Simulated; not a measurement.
# BeTe: doping and the phonons, part 2 of 3

Aim: how do added electrons or holes change the phonons of BeTe? The cell was relaxed beforehand at this level; its volume lies 6.9 % over that of the starting entry.

DFT PBE, scalar-relativistic, plane waves, PAW.

So far, highest frequency (cm⁻¹): step 4 (phonons, charge -0.2 e/cell) 430. The relaxed cell has a = 5.664 Å (conventional setting).

The database entry behind the starting cell differs from later determinations by our own check (an axis about 1.5 % short against later determinations), so it need not match the best structure at ambient conditions.

## Step 5: Ground state, charge -0.08 e/cell

Contents of input.yaml:

```yaml
crystal:
  lattice:
    - [0.0, 2.831874432, 2.831874432]
    - [2.831874432, 0.0, 2.831874432]
    - [2.831874432, 2.831874432, 0.0]
  atoms:
    - { symbol: Be, position: [0.0, 0.0, 0.0] }
    - { symbol: Te, position: [0.75, 0.75, 0.75] }
total_charge: -0.08
kpoints:
  mp_grid: { grid: [10, 10, 10] }
hamiltonian:
  xc: pbe
scf:
  occupations: { method: fermi_dirac, width: 0.026 }
  n_extra_bands: 8
output:
  forces: true
  stress: true
  eigenvalues: true
  populations: true
```

Launch:

```bash
> dft run input.yaml --threads 4 --pin off --max-ram 8192MiB --backend cpu --events-out ev --progress --plain --runs-dir out
```

Numbers of over 12 decimals in the logs are rounded to 6 here.

The log of the run:

```text
[...]
Crystal: 2 atoms, lattice volume = 45.421 Å³
Basis set: ecut = 420 eV, 893 PW (Γ), exchange–correlation on 54×54×54 points (8 copies of the dense FFT grid, shifted against one another)
Bands: 18, of which v1, the nominal top of the filled ones, is band 9 counted from 1 (8 counted from 0)
Symmetry: 24 space group operations
[...]
k-points: 47 of 1000 (time reversal used)
[...]
k-point 2: bands = [... 5 lower, -4.6860, 4.6551, 6.6668, 6.6668, 10.5211, 11.4720, 11.4720, 13.3553, ... 5 higher]
  k-point 46: bands = [... 5 lower, -3.2388, 2.5627, 3.6692, 4.0655, 11.4834, 12.0054, 13.6755, 14.0673, ... 5 higher]
--- Löwdin populations: 2 sites ---
  site symbol       q [e]
     0     Be      0.7061
     1     Te     16.9110
  spilling = 0.025601 (of n_electrons = 18.080000)
[key lines of the parts left out:]
SCF converged after 6 iterations
Free energy (F): -7072.691047 eV
Fermi energy:    9.596528 eV
P = ⅓ Tr σ = -0.5079 GPa (-5.079 kbar)
```

Run time: 1.4 s. Hardware: 4 threads of Arm Neoverse V1, shared host; peak memory 0.35 GiB.

## Step 6: Phonons, charge -0.08 e/cell

input.yaml, the sections that differ from step 5:

```yaml
output:
  eigenvalues: true
phonons:
  method: dfpt
  qmesh: [2, 2, 2]
  temperatures: { t_max: 1000, t_step: 50 }
  qpath:
    path:
      - [[0.0, 0.0, 0.0], [-0.5, -0.5, 0.0], [-0.375, -0.375, 0.25]]
      - [[-0.375, 0.0, 0.375], [0.0, 0.0, 0.0], [0.0, 0.0, 0.5], [-0.5, -0.25, 0.25], [-0.5, -0.5, 0.0]]
    npoints: 10
# crystal, total_charge, kpoints, hamiltonian, scf: as in step 5
```

The log of the run:

```text
[...]
Crystal: 2 atoms, lattice volume = 45.421 Å³
Basis set: ecut = 420 eV, 893 PW (Γ), exchange–correlation on 54×54×54 points (8 copies of the dense FFT grid, shifted against one another)
Bands: 18, of which v1, the nominal top of the filled ones, is band 9 counted from 1 (8 counted from 0)
Symmetry: 24 space group operations
k-points: 47 of 1000 (time reversal used)
[...]
k-point 46: bands = [... 5 lower, -3.2388, 2.5627, 3.6692, 4.0655, 11.4833, 12.0054, 13.6755, 14.0672, ... 5 higher]
[...]
ASR residual: 1.024e-4 → 0.000e0 eV/Å²; symmetrization residual: 3.149e-6 eV/Å²
  ASR residual per site (eV/Å²): 5.12e-6 1.02e-4
  Γ frequencies (cm⁻¹): 0.00 0.00 0.00 442.00 442.00 442.00
--- Phonons (arbitrary-q DFPT): 3 irreducible q on the 2×2×2 mesh ---
[...]
interpolated dispersion: 62 rows × 6 modes
[...]
[key lines of the parts left out:]
SCF converged after 7 iterations
Free energy (F): -7072.691047 eV
Fermi energy:    9.596491 eV
```

The job ended after 26 s (4 threads; peak memory 0.81 GiB).

## Step 7: Self-consistent run, charge -0.02 e/cell

input.yaml, the sections that differ from step 6:

```yaml
total_charge: -0.02
output:
  forces: true
  stress: true
  eigenvalues: true
  populations: true
# crystal, kpoints, hamiltonian, scf: as in step 6
# phonons: removed
```

The log of the run:

```text
[...]
Crystal: 2 atoms, lattice volume = 45.421 Å³
Basis set: ecut = 420 eV, 893 PW (Γ), exchange–correlation on 54×54×54 points (8 copies of the dense FFT grid, shifted against one another)
Bands: 18, of which v1, the nominal top of the filled ones, is band 9 counted from 1 (8 counted from 0)
Symmetry: 24 space group operations
[...]
k-points: 47 of 1000 (time reversal used)
[...]
k-point 2: bands = [... 5 lower, -4.6567, 4.6851, 6.6924, 6.6924, 10.5544, 11.4980, 11.4980, 13.3918, ... 5 higher]
  k-point 46: bands = [... 5 lower, -3.2114, 2.5889, 3.7006, 4.0984, 11.5319, 12.0388, 13.7145, 14.0958, ... 5 higher]
--- Löwdin populations: 2 sites ---
  site symbol       q [e]
     0     Be      0.7032
     1     Te     16.9061
  spilling = 0.022794 (of n_electrons = 18.020000)
[key lines of the parts left out:]
SCF converged after 6 iterations
Free energy (F): -7073.259744 eV
Fermi energy:    9.393267 eV
P = ⅓ Tr σ = -0.1383 GPa (-1.383 kbar)
```

Wall time 1.4 s (4 threads); peak memory 0.35 GiB.

## Step 8: Phonons, charge -0.02 e/cell

input.yaml, the sections that differ from step 7:

```yaml
output:
  eigenvalues: true
phonons:
  method: dfpt
  qmesh: [2, 2, 2]
  temperatures: { t_max: 1000, t_step: 50 }
  qpath:
    path:
      - [[0.0, 0.0, 0.0], [-0.5, -0.5, 0.0], [-0.375, -0.375, 0.25]]
      - [[-0.375, 0.0, 0.375], [0.0, 0.0, 0.0], [0.0, 0.0, 0.5], [-0.5, -0.25, 0.25], [-0.5, -0.5, 0.0]]
    npoints: 10
# crystal, total_charge, kpoints, hamiltonian, scf: as in step 7
```

The log of the run:

```text
[...]
Crystal: 2 atoms, lattice volume = 45.421 Å³
Basis set: ecut = 420 eV, 893 PW (Γ), exchange–correlation on 54×54×54 points (8 copies of the dense FFT grid, shifted against one another)
Bands: 18, of which v1, the nominal top of the filled ones, is band 9 counted from 1 (8 counted from 0)
Symmetry: 24 space group operations
k-points: 47 of 1000 (time reversal used)
[...]
k-point 46: bands = [... 5 lower, -3.2114, 2.5889, 3.7006, 4.0984, 11.5319, 12.0388, 13.7144, 14.0958, ... 5 higher]
[...]
ASR residual: 4.246e-5 → 0.000e0 eV/Å²; symmetrization residual: 3.220e-6 eV/Å²
  ASR residual per site (eV/Å²): 1.29e-5 4.25e-5
  Γ frequencies (cm⁻¹): 0.00 0.00 0.00 449.92 449.92 449.92
--- Phonons (arbitrary-q DFPT): 3 irreducible q on the 2×2×2 mesh ---
[...]
interpolated dispersion: 62 rows × 6 modes
[...]
[key lines of the parts left out:]
SCF converged after 8 iterations
Free energy (F): -7073.259744 eV
Fermi energy:    9.393238 eV
```

The job ended after 26 s (4 threads; peak memory 0.81 GiB; 99 s of CPU time).

## Step 9: Ground state, charge 0 e/cell

input.yaml, the sections that differ from step 8:

```yaml
output:
  forces: true
  stress: true
  eigenvalues: true
  populations: true
# crystal, kpoints, hamiltonian, scf: as in step 8
# total_charge: removed
# phonons: removed
```

The log of the run:

```text
[...]
Crystal: 2 atoms, lattice volume = 45.421 Å³
Basis set: ecut = 420 eV, 893 PW (Γ), exchange–correlation on 54×54×54 points (8 copies of the dense FFT grid, shifted against one another)
Bands: 17, of which v1, the nominal top of the filled ones, is band 9 counted from 1 (8 counted from 0)
Symmetry: 24 space group operations
[...]
k-points: 47 of 1000 (time reversal used)
[...]
k-point 2: bands = [... 5 lower, -4.6462, 4.6959, 6.7015, 6.7015, 10.5663, 11.5072, 11.5072, 13.4053, ... 4 higher]
  k-point 46: bands = [... 5 lower, -3.2017, 2.5981, 3.7116, 4.1102, 11.5499, 12.0503, 13.7288, 14.1057, ... 4 higher]
--- Löwdin populations: 2 sites ---
  site symbol       q [e]
     0     Be      0.7028
     1     Te     16.9048
  spilling = 0.021800 (of n_electrons = 18.000000)
[key lines of the parts left out:]
SCF converged after 7 iterations
Free energy (F): -7073.445348 eV
Fermi energy:    8.198539 eV
P = ⅓ Tr σ = 0.0016 GPa (0.016 kbar)
```

It took 1.3 s on 4 threads; peak memory 0.34 GiB; 4.7 s of CPU time.

At this level the gap is 2.03 eV on the k-mesh of the self-consistent run, which can miss the band edges.

## Step 10: Phonons, charge 0 e/cell

input.yaml, the sections that differ from step 9:

```yaml
output:
  eigenvalues: true
phonons:
  method: dfpt
  qmesh: [2, 2, 2]
  temperatures: { t_max: 1000, t_step: 50 }
  qpath:
    path:
      - [[0.0, 0.0, 0.0], [-0.5, -0.5, 0.0], [-0.375, -0.375, 0.25]]
      - [[-0.375, 0.0, 0.375], [0.0, 0.0, 0.0], [0.0, 0.0, 0.5], [-0.5, -0.25, 0.25], [-0.5, -0.5, 0.0]]
    npoints: 10
# crystal, kpoints, hamiltonian, scf: as in step 9
```

The log of the run:

```text
[...]
optical modes at Γ + LO–TO along q̂ = [0.0000, 1.0000, 0.0000]:
      ω (cm⁻¹)  modes    IR ((D/Å)²/amu)
        453.90      2            10.1544
        488.12      1             5.0772
  optical modes at Γ + LO–TO along q̂ = [0.0000, 0.0000, 1.0000]:
      ω (cm⁻¹)  modes    IR ((D/Å)²/amu)
        453.90      2            10.1544
        488.12      1             5.0772
--- Phonons (arbitrary-q DFPT): 3 irreducible q on the 2×2×2 mesh ---
[...]
interpolated dispersion: 63 rows × 6 modes
[...]
[key lines of the parts left out:]
SCF converged after 10 iterations
Free energy (F): -7073.445349 eV
Fermi energy:    8.198552 eV
```

Run time: 36 s. Hardware: 4 threads; peak memory 0.83 GiB; 2.3 min of CPU time.

LO-TO term included. The phonon branches at the labelled points (cm⁻¹):

| point | branch 1 | branch 2 | branch 3 | branch 4 | branch 5 | branch 6 |
| --- | --- | --- | --- | --- | --- | --- |
| Γ | 0 | 0 | 0 | 454 | 454 | 488 |
| halfway | 67 | 67 | 113 | 434 | 434 | 509 |
| X | 98 | 98 | 156 | 411 | 411 | 528 |
| halfway | 96 | 107 | 154 | 414 | 418 | 520 |
| U | 91 | 122 | 147 | 421 | 437 | 499 |
| jump to K | 91 | 122 | 147 | 421 | 437 | 499 |
| halfway | 56 | 82 | 117 | 445 | 446 | 488 |
| Γ | 0 | 0 | 0 | 454 | 454 | 488 |
| halfway | 49 | 49 | 110 | 447 | 447 | 491 |
| L | 70 | 70 | 155 | 440 | 440 | 493 |
| halfway | 83 | 106 | 149 | 429 | 456 | 481 |
| W | 110 | 116 | 144 | 413 | 469 | 475 |
| halfway | 104 | 106 | 151 | 412 | 429 | 512 |
| X | 98 | 98 | 156 | 411 | 411 | 528 |

The phonon branches as a text plot (rows in cm⁻¹):

```
    517 |      **********                                     ***
    495 |******          ***   ***********************      **
    473 |                   ***                       ******
    451 |******            * ***************************    *
    429 |      ***     ********                    ******    **
    407 |         *******                                ********
    385 |
    363 |
    341 |
    319 |
    297 |
    275 |
    253 |
    231 |
    209 |
    187 |
    165 |           ***                          ***           **
    143 |        ***   ********               ***   ***********
    121 |      **       *********            *         ******
     99 |    **   *********    * *         **        ************
     77 |   *  ***         **** * **      *    ********
     55 |  * **                ******    *  ***
     33 | ***                     ****  * **
     11 |**                          *****
         Γ           X  U|K            Γ         L        W     X
```

The highest branch reaches 528 cm⁻¹ on this path, at X. No branch goes imaginary on this path.

## Step 11: Self-consistent run, charge 0.02 e/cell

input.yaml, the sections that differ from step 10:

```yaml
total_charge: 0.02
output:
  forces: true
  stress: true
  eigenvalues: true
  populations: true
# crystal, kpoints, hamiltonian, scf: as in step 10
# phonons: removed
```

The log of the run:

```text
[...]
Crystal: 2 atoms, lattice volume = 45.421 Å³
Basis set: ecut = 420 eV, 893 PW (Γ), exchange–correlation on 54×54×54 points (8 copies of the dense FFT grid, shifted against one another)
Bands: 17, of which v1, the nominal top of the filled ones, is band 9 counted from 1 (8 counted from 0)
Symmetry: 24 space group operations
[...]
k-points: 47 of 1000 (time reversal used)
[...]
k-point 2: bands = [... 5 lower, -4.6502, 4.6954, 6.6984, 6.6984, 10.5697, 11.5101, 11.5101, 13.4063, ... 4 higher]
  k-point 46: bands = [... 5 lower, -3.2087, 2.5988, 3.7131, 4.1118, 11.5567, 12.0554, 13.7331, 14.1081, ... 4 higher]
--- Löwdin populations: 2 sites ---
  site symbol       q [e]
     0     Be      0.7022
     1     Te     16.8879
  spilling = 0.021684 (of n_electrons = 17.980000)
[key lines of the parts left out:]
SCF converged after 6 iterations
Free energy (F): -7073.587634 eV
Fermi energy:    7.052875 eV
P = ⅓ Tr σ = 0.0046 GPa (0.046 kbar)
```

It took 1.4 s on 4 threads; peak memory 0.35 GiB.

## Step 12: Phonons, charge 0.02 e/cell

input.yaml, the sections that differ from step 11:

```yaml
output:
  eigenvalues: true
phonons:
  method: dfpt
  qmesh: [2, 2, 2]
  temperatures: { t_max: 1000, t_step: 50 }
  qpath:
    path:
      - [[0.0, 0.0, 0.0], [-0.5, -0.5, 0.0], [-0.375, -0.375, 0.25]]
      - [[-0.375, 0.0, 0.375], [0.0, 0.0, 0.0], [0.0, 0.0, 0.5], [-0.5, -0.25, 0.25], [-0.5, -0.5, 0.0]]
    npoints: 10
# crystal, total_charge, kpoints, hamiltonian, scf: as in step 11
```

The log of the run:

```text
[...]
Crystal: 2 atoms, lattice volume = 45.421 Å³
Basis set: ecut = 420 eV, 893 PW (Γ), exchange–correlation on 54×54×54 points (8 copies of the dense FFT grid, shifted against one another)
Bands: 17, of which v1, the nominal top of the filled ones, is band 9 counted from 1 (8 counted from 0)
Symmetry: 24 space group operations
k-points: 47 of 1000 (time reversal used)
[...]
k-point 46: bands = [... 5 lower, -3.2087, 2.5988, 3.7131, 4.1118, 11.5567, 12.0554, 13.7331, 14.1081, ... 4 higher]
[...]
ASR residual: 5.870e-6 → 0.000e0 eV/Å²; symmetrization residual: 3.540e-6 eV/Å²
  ASR residual per site (eV/Å²): 5.87e-6 3.41e-6
  Γ frequencies (cm⁻¹): 0.00 0.00 0.00 397.33 397.33 397.33
--- Phonons (arbitrary-q DFPT): 3 irreducible q on the 2×2×2 mesh ---
[...]
interpolated dispersion: 62 rows × 6 modes
[...]
[key lines of the parts left out:]
SCF converged after 7 iterations
Free energy (F): -7073.587634 eV
Fermi energy:    7.052876 eV
```

It took 25 s on 4 threads; peak memory 0.8 GiB; 97 s of CPU time.

No LO-TO term. The phonon branches at the labelled points (cm⁻¹):

| point | branch 1 | branch 2 | branch 3 | branch 4 | branch 5 | branch 6 |
| --- | --- | --- | --- | --- | --- | --- |
| Γ | 0 | 0 | 0 | 397 | 397 | 397 |
| halfway | 66 | 66 | 114 | 410 | 410 | 469 |
| X | 98 | 98 | 156 | 411 | 411 | 524 |
| halfway | 97 | 108 | 154 | 414 | 419 | 517 |
| U | 92 | 122 | 148 | 422 | 439 | 499 |
| jump to K | 92 | 122 | 148 | 422 | 439 | 499 |
| halfway | 58 | 81 | 117 | 424 | 426 | 454 |
| Γ | 0 | 0 | 0 | 397 | 397 | 397 |
| halfway | 50 | 50 | 109 | 417 | 417 | 444 |
| L | 70 | 70 | 154 | 436 | 436 | 486 |
| halfway | 84 | 106 | 149 | 428 | 455 | 478 |
| W | 110 | 117 | 145 | 416 | 471 | 477 |
| halfway | 105 | 107 | 152 | 413 | 431 | 510 |
| X | 98 | 98 | 156 | 411 | 411 | 524 |

The phonon branches as a text plot (rows in cm⁻¹):

```
    513 |        *********                                   ****
    491 |       *         **                    ******     **
    469 |      *            ****              **      ******
    447 |    **           ** *****          **    *****     **
    426 |   *          *************      ******************* *
    404 |***************          **********                 ****
    382 |
    360 |
    338 |
    316 |
    295 |
    273 |
    251 |
    229 |
    207 |
    186 |
    164 |           ****                         ***          ***
    142 |        ***    *******               ***   **********
    120 |      **       *********            *         *******
     98 |    **   **********   * *         **       ******  *****
     76 |   *  ***          ***** **      *    ********
     55 |  * **                 *****    *  ***
     33 | ***                     ****  * **
     11 |**                          *****
         Γ           X  U|K            Γ         L        W     X
```

On this path the spectrum ends at 524 cm⁻¹ (at X). No branch goes imaginary on this path.

## Step 13: Ground state, charge 0.08 e/cell

input.yaml, the sections that differ from step 12:

```yaml
total_charge: 0.08
output:
  forces: true
  stress: true
  eigenvalues: true
  populations: true
# crystal, kpoints, hamiltonian, scf: as in step 12
# phonons: removed
```

The log of the run:

```text
[...]
Crystal: 2 atoms, lattice volume = 45.421 Å³
Basis set: ecut = 420 eV, 893 PW (Γ), exchange–correlation on 54×54×54 points (8 copies of the dense FFT grid, shifted against one another)
Bands: 17, of which v1, the nominal top of the filled ones, is band 9 counted from 1 (8 counted from 0)
Symmetry: 24 space group operations
[...]
k-points: 47 of 1000 (time reversal used)
[...]
k-point 2: bands = [... 5 lower, -4.6615, 4.6943, 6.6894, 6.6894, 10.5800, 11.5191, 11.5191, 13.4097, ... 4 higher]
  k-point 46: bands = [... 5 lower, -3.2291, 2.6011, 3.7179, 4.1171, 11.5770, 12.0708, 13.7462, 14.1155, ... 4 higher]
--- Löwdin populations: 2 sites ---
  site symbol       q [e]
     0     Be      0.7006
     1     Te     16.8374
  spilling = 0.021319 (of n_electrons = 17.920000)
[key lines of the parts left out:]
SCF converged after 6 iterations
Free energy (F): -7074.003853 eV
Fermi energy:    6.758012 eV
P = ⅓ Tr σ = 0.0613 GPa (0.613 kbar)
```

Elapsed: 1.4 s, on 4 threads; peak memory 0.35 GiB.

## Step 14: Phonons, charge 0.08 e/cell

input.yaml, the sections that differ from step 13:

```yaml
output:
  eigenvalues: true
phonons:
  method: dfpt
  qmesh: [2, 2, 2]
  temperatures: { t_max: 1000, t_step: 50 }
  qpath:
    path:
      - [[0.0, 0.0, 0.0], [-0.5, -0.5, 0.0], [-0.375, -0.375, 0.25]]
      - [[-0.375, 0.0, 0.375], [0.0, 0.0, 0.0], [0.0, 0.0, 0.5], [-0.5, -0.25, 0.25], [-0.5, -0.5, 0.0]]
    npoints: 10
# crystal, total_charge, kpoints, hamiltonian, scf: as in step 13
```

The log of the run:

```text
[...]
Crystal: 2 atoms, lattice volume = 45.421 Å³
Basis set: ecut = 420 eV, 893 PW (Γ), exchange–correlation on 54×54×54 points (8 copies of the dense FFT grid, shifted against one another)
Bands: 17, of which v1, the nominal top of the filled ones, is band 9 counted from 1 (8 counted from 0)
Symmetry: 24 space group operations
k-points: 47 of 1000 (time reversal used)
[...]
k-point 46: bands = [... 5 lower, -3.2291, 2.6011, 3.7179, 4.1171, 11.5770, 12.0708, 13.7462, 14.1155, ... 4 higher]
[...]
ASR residual: 1.069e-4 → 0.000e0 eV/Å²; symmetrization residual: 3.602e-6 eV/Å²
  ASR residual per site (eV/Å²): 1.50e-5 1.07e-4
  Γ frequencies (cm⁻¹): 0.00 0.00 0.00 395.15 395.15 395.15
--- Phonons (arbitrary-q DFPT): 3 irreducible q on the 2×2×2 mesh ---
[...]
interpolated dispersion: 62 rows × 6 modes
[...]
[key lines of the parts left out:]
SCF converged after 7 iterations
Free energy (F): -7074.003853 eV
Fermi energy:    6.758017 eV
```

The job ended after 25 s (4 threads; peak memory 0.8 GiB).

(Part 2 of 3 ends here.)

[Launcher and loader lines and one remark on files are left out of these logs.]

[Logs are printed without paths, hosts, clocks, repeated set-up lines and the standing remarks that a program may print on its own settings, such as how far it seeks lower states.]

[Hosts, paths, dates, database ids (printed as entryN), source tags and the programs' standing remarks are cut or masked in the printed files.]
